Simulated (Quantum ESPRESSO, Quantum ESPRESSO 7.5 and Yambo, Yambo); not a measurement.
# Quasiparticle gap of Mg2Ge (Fm-3m) in Yambo

Aim: the G0W0 gap of Mg2Ge (Fm-3m) on PBE, step by step.

Calculated with Quantum ESPRESSO 7.5 and Yambo 5.3.0; PBE and many-body steps on it, plane waves.

Report form: the programs' logs are mostly left out.

The database entry behind the starting cell differs from later determinations by our own check (0.1 to 0.3 % short, probably kX units), so it need not match the best structure at ambient conditions.

**1. The starting structure**

It takes space group Fm-3m (No. 225, cubic). Conventional cell: a = 6.378 Å, b = 6.378 Å, c = 6.378 Å, α = 90.00°, β = 90.00°, γ = 90.00°. Nearest to Mg lie 4 Ge at 2.76 Å. Nearest to Ge lie 8 Mg at 2.76 Å. Farther neighbours are not listed.

The cell and positions come from the Crystallography Open Database and are kept as given unless a step says otherwise.

**2. Ground state**

This step: Quantum ESPRESSO 7.5; DFT, PBE, plane waves, norm-conserving pseudopotentials.

The ground-state density comes first.

pw.in reads:

```
&control
  calculation = 'scf'
  prefix = 'x'
  outdir = 'o'
  pseudo_dir = 'pseudo'
/
&system
  ibrav = 0
  nat = 3
  ntyp = 2
  ecutwfc = 116.0
  nbnd = 26
  force_symmorphic = .true.
/
&electrons
  conv_thr = 1e-10
  electron_maxstep = 80
  mixing_beta = 0.5
/
ATOMIC_SPECIES
  Mg 24.305 Mg.upf
  Ge 72.63 Ge.upf
CELL_PARAMETERS angstrom
  0.0000000000 3.1890000000 3.1890000000
  3.1890000000 0.0000000000 3.1890000000
  3.1890000000 3.1890000000 -0.0000000000
ATOMIC_POSITIONS crystal
  Mg 0.2500000000 0.2500000000 0.2500000000
  Mg 0.7500000000 0.7500000000 0.7500000000
  Ge 0.0000000000 0.0000000000 0.0000000000
K_POINTS automatic
  6 6 6 0 0 0
```

Launch:

```sh
OMP_NUM_THREADS=1 mpirun -n 4 pw.x -nk 4 -in pw.in > pw.out
```

It took 13 s on 4 MPI ranks of Arm Neoverse V2, shared host; peak memory 0.45 GiB.

Numbers from this step:

```
total energy               : -10842.8234 eV
gap                        : 0.1347 eV
k of the valence top       : 0, 0, 0
k of the conduction bottom : 0, -0.5, -0.5
least direct gap           : 1.045 eV
```

The gap is indirect, with the least direct gap 0.91 eV higher.

**3. Bands along the symmetry lines**

Levels along a band path, at the cheap level, show where the edges lie and whether the meshes to come will hold them.

pw.in reads:

```
&control
  calculation = 'bands'
  prefix = 'x'
  outdir = 'o'
  pseudo_dir = 'pseudo'
/
&system
  ibrav = 0
  nat = 3
  ntyp = 2
  ecutwfc = 116.0
  nbnd = 27
  force_symmorphic = .true.
/
&electrons
  conv_thr = 1e-9
  electron_maxstep = 80
  diago_full_acc = .true.
  diago_thr_init = 5e-6
/
ATOMIC_SPECIES
  Mg 24.305 Mg.upf
  Ge 72.63 Ge.upf
CELL_PARAMETERS angstrom
  0.0000000000 3.1890000000 3.1890000000
  3.1890000000 0.0000000000 3.1890000000
  3.1890000000 3.1890000000 -0.0000000000
ATOMIC_POSITIONS crystal
  Mg 0.2500000000 0.2500000000 0.2500000000
  Mg 0.7500000000 0.7500000000 0.7500000000
  Ge 0.0000000000 0.0000000000 0.0000000000
K_POINTS crystal
  50
  0.00000000 0.00000000 0.00000000 1
  0.06250000 0.00000000 0.06250000 1
  0.12500000 0.00000000 0.12500000 1
  0.18750000 0.00000000 0.18750000 1
  0.25000000 0.00000000 0.25000000 1
  0.31250000 0.00000000 0.31250000 1
  0.37500000 0.00000000 0.37500000 1
  0.43750000 0.00000000 0.43750000 1
  0.50000000 0.00000000 0.50000000 1
  0.51562500 0.03125000 0.51562500 1
  0.53125000 0.06250000 0.53125000 1
  0.54687500 0.09375000 0.54687500 1
  0.56250000 0.12500000 0.56250000 1
  0.57812500 0.15625000 0.57812500 1
  0.59375000 0.18750000 0.59375000 1
  0.60937500 0.21875000 0.60937500 1
  0.62500000 0.25000000 0.62500000 1
  0.37500000 0.37500000 0.75000000 1
  0.32812500 0.32812500 0.65625000 1
  0.28125000 0.28125000 0.56250000 1
  0.23437500 0.23437500 0.46875000 1
  0.18750000 0.18750000 0.37500000 1
  0.14062500 0.14062500 0.28125000 1
  0.09375000 0.09375000 0.18750000 1
  0.04687500 0.04687500 0.09375000 1
  0.00000000 0.00000000 0.00000000 1
  0.06250000 0.06250000 0.06250000 1
  0.12500000 0.12500000 0.12500000 1
  0.18750000 0.18750000 0.18750000 1
  0.25000000 0.25000000 0.25000000 1
  0.31250000 0.31250000 0.31250000 1
  0.37500000 0.37500000 0.37500000 1
  0.43750000 0.43750000 0.43750000 1
  0.50000000 0.50000000 0.50000000 1
  0.50000000 0.46875000 0.53125000 1
  0.50000000 0.43750000 0.56250000 1
  0.50000000 0.40625000 0.59375000 1
  0.50000000 0.37500000 0.62500000 1
  0.50000000 0.34375000 0.65625000 1
  0.50000000 0.31250000 0.68750000 1
  0.50000000 0.28125000 0.71875000 1
  0.50000000 0.25000000 0.75000000 1
  0.50000000 0.21875000 0.71875000 1
  0.50000000 0.18750000 0.68750000 1
  0.50000000 0.15625000 0.65625000 1
  0.50000000 0.12500000 0.62500000 1
  0.50000000 0.09375000 0.59375000 1
  0.50000000 0.06250000 0.56250000 1
  0.50000000 0.03125000 0.53125000 1
  0.50000000 0.00000000 0.50000000 1
```

Elapsed: 9.4 s, on 4 MPI ranks; peak memory 0.35 GiB; 37 s of CPU time.

This step gave:

| Quantity | Value |
| --- | --- |
| gap | 0.1347 eV |
| k of the valence top | 0, 0, 0 |
| k of the conduction bottom | 0.5, 0, 0.5 |
| least direct gap | 1.045 eV |

The gap is 0.135 eV, as in the run before at this level.

The electronic bands at the labelled points (eV, zero at the top of the highest filled band):

| point | band 18 | band 19 | band 20 | band 21 | band 22 | band 23 | band 24 | band 25 |
| --- | --- | --- | --- | --- | --- | --- | --- | --- |
| Γ | -9.77 | 0.00 | 0.00 | 0.00 | 1.05 | 2.81 | 2.81 | 2.81 |
| halfway | -9.10 | -2.73 | -1.30 | -1.30 | 1.37 | 1.74 | 5.12 | 5.12 |
| X | -8.06 | -4.55 | -2.02 | -2.02 | 0.13 | 0.54 | 7.92 | 7.92 |
| halfway | -8.05 | -4.44 | -2.67 | -1.94 | 0.38 | 1.35 | 7.19 | 7.23 |
| U | -8.08 | -4.11 | -3.52 | -1.69 | 0.70 | 3.13 | 6.06 | 6.10 |
| jump to K | -8.08 | -4.11 | -3.52 | -1.69 | 0.70 | 3.13 | 6.06 | 6.10 |
| halfway | -9.04 | -3.17 | -2.01 | -0.40 | 2.28 | 3.61 | 3.67 | 3.70 |
| Γ | -9.77 | 0.00 | 0.00 | 0.00 | 1.05 | 2.81 | 2.81 | 2.81 |
| halfway | -9.27 | -3.01 | -0.45 | -0.45 | 1.40 | 3.25 | 3.25 | 4.78 |
| L | -8.52 | -4.87 | -0.74 | -0.74 | 1.01 | 2.75 | 2.75 | 4.84 |
| halfway | -8.30 | -4.48 | -2.61 | -1.52 | 2.26 | 2.37 | 4.73 | 5.33 |
| W | -8.03 | -3.69 | -3.69 | -2.72 | 2.78 | 3.73 | 3.78 | 3.78 |
| halfway | -8.04 | -4.33 | -2.73 | -2.43 | 1.13 | 1.64 | 5.87 | 6.34 |
| X | -8.06 | -4.55 | -2.02 | -2.02 | 0.13 | 0.54 | 7.92 | 7.92 |

**4. Empty states on the mesh, 4×4×4 mesh, 116 bands**

The sums over transitions need many empty states on a uniform mesh; this step solves for them.

pw.in reads:

```
&control
  calculation = 'nscf'
  prefix = 'x'
  outdir = 'o'
  pseudo_dir = 'pseudo'
/
&system
  ibrav = 0
  nat = 3
  ntyp = 2
  ecutwfc = 116.0
  nbnd = 116
  force_symmorphic = .true.
/
&electrons
  conv_thr = 1e-9
  electron_maxstep = 80
  diago_full_acc = .true.
  diago_thr_init = 5e-6
/
ATOMIC_SPECIES
  Mg 24.305 Mg.upf
  Ge 72.63 Ge.upf
CELL_PARAMETERS angstrom
  0.0000000000 3.1890000000 3.1890000000
  3.1890000000 0.0000000000 3.1890000000
  3.1890000000 3.1890000000 -0.0000000000
ATOMIC_POSITIONS crystal
  Mg 0.2500000000 0.2500000000 0.2500000000
  Mg 0.7500000000 0.7500000000 0.7500000000
  Ge 0.0000000000 0.0000000000 0.0000000000
K_POINTS automatic
  4 4 4 0 0 0
```

Run time: 13 s. Hardware: 4 MPI ranks; peak memory 0.62 GiB; 53 s of CPU time.

Numbers from this step:

```yaml
gap: 0.1347 eV
k_of_the_valence_top: 0, 0, 0
k_of_the_conduction_bottom: 0, -0.5, -0.5
least_direct_gap: 1.045 eV
k_points_computed: 8
lowest_point_of_the_top_converged_band_above_the_valence_top: 63.8229 eV
```

On this mesh the gap is 0.135 eV.

**5. Conversion and set-up**

This step: Yambo 5.3.0; conversion and set-up on PBE, plane waves, norm-conserving pseudopotentials.

The states are converted to the many-body program's format and the q mesh is built.

Launch:

```sh
(cd o/x.save; p2y > p2y.log; mv SAVE ../..); yambo > setup.log
```

**6. Screening and self-energy, 4×4×4 mesh, 116 bands, screening to 149.7 eV**

G0W0 replaces the xc potential by the self-energy, built once from these orbitals. Only a window of levels is corrected, while the sums run over the empty bands that the input names.

This step: G0W0 on PBE, plane waves, norm-conserving pseudopotentials.

gw1.in reads:

```
HF_and_locXC
gw0
dyson
ppa
em1d
rim_cut
RandQpts= 1000000
RandGvec= 1 RL
EXXRLvcs= 116 Ry
VXCRLvcs= 464 Ry
Chimod= "HARTREE"
% BndsRnXp
 1 | 116 |
%
NGsBlkXp= 11 Ry
% LongDrXp
 1 | 1 | 1 |
%
% GbndRnge
 1 | 116 |
%
DysSolver= "n"
ExtendOut
PPAPntXp= 27.21138 eV
% QPkrange
 1 | 1 | 20 | 23 |
 7 | 7 | 20 | 23 |
%
```

Launch:

```sh
OMP_NUM_THREADS=1 mpirun -n 4 yambo -F gw1.in -J gw1 -C gw1 > gw1.log
```

This step gave:

| Item | Value |
| --- | --- |
| G0W0 gap on the points computed | 0.4303 eV |
| starting gap on the mesh | 0.1347 eV |
| k of the valence top | 0, 0, 0 |
| k of the conduction bottom | 0, -0.5, -0.5 |
| least direct G0W0 gap on the computed points | 1.615 eV |
| Z at the valence top | 0.7763 |
| Z at the conduction bottom | 0.7885 |

The gap on the mesh goes from 0.13 eV to 0.43 eV, a correction of +0.30 eV.

Limits: finite bands, cutoff and mesh; no spin-orbit coupling; coarse k mesh. v1 is the top filled band, c1 the lowest empty one. The levels before and after the correction (eV, zero at the valence-band top of each column):

|  | conduction bottom | valence top |
| --- | --- | --- |
| Kohn-Sham | 0.13 | 0.00 |
| G0W0 | 0.43 | 0.00 |

|  | level | energy (eV) |
| --- | --- | --- |
| Kohn-Sham | Γ v2-v1 | 0.000 |
| Kohn-Sham | Γ c1 | 1.045 |
| Kohn-Sham | Γ c2 | 2.810 |
| Kohn-Sham | (0 -0.5 -0.5) v2-v1 | -2.022 |
| Kohn-Sham | (0 -0.5 -0.5) c1 | 0.135 |
| Kohn-Sham | (0 -0.5 -0.5) c2 | 0.543 |
| G0W0 | Γ v2-v1 | 0.000 |
| G0W0 | Γ c1 | 1.615 |
| G0W0 | Γ c2 | 3.334 |
| G0W0 | (0 -0.5 -0.5) v2-v1 | -2.125 |
| G0W0 | (0 -0.5 -0.5) c1 | 0.430 |
| G0W0 | (0 -0.5 -0.5) c2 | 0.959 |

**7. Where the time went**

Times are wall times on the hardware named with each run, good to a factor of about two.

| step | time | memory (GiB) |
| --- | --- | --- |
| ground state | 13 s | 0.45 |
| bands along the symmetry lines | 9.4 s | 0.35 |
| empty states on the mesh | 13 s | 0.62 |

**8. Results**

```
PBE gap              : 0.13 eV, indirect
G0W0 gap on the mesh : 0.43 eV
GW settings          : 4×4×4 mesh, 116 bands, screening to 149.7 eV, Godby-Needs plasmon pole
known limits         : not at the basis limit; no spin-orbit coupling; coarse k mesh
```

In words: G0W0 moves the gap on the mesh from 0.13 eV to 0.43 eV (+0.30 eV), with Z of 0.78 and 0.79 at the edges. Only 2 of the mesh's irreducible points were corrected, so a valley elsewhere could overtake. The dearest step here is «screening and self-energy». Bands and cutoff are finite, so the gap is not at the basis limit. The miss can reach some tenths of an eV and take either sign; the mesh is an error of its own. In the G0W0 run levels were corrected at 2 k points alone, so a gap called «on the mesh» is the least over those, and an edge elsewhere would be missed. The 4×4×4 mesh is coarse for this cell, which bears on the long-range parts of exchange and screening. The many-body steps are scalar-relativistic: spin-orbit coupling is not in them.

[Paths, hosts, dates, memory and timing lines, banners, echoed tables and standing remarks are left out of the program output.]

[Logs are printed without paths, hosts, clocks, repeated set-up lines and the standing remarks that a program may print on its own settings, such as how far it seeks lower states.]

[Runs of the session that timed out or met a known fault of the program may be left out.]

[Hosts, paths, dates, database ids (printed as entryN), source tags and the programs' standing remarks are cut or masked in the printed files.]
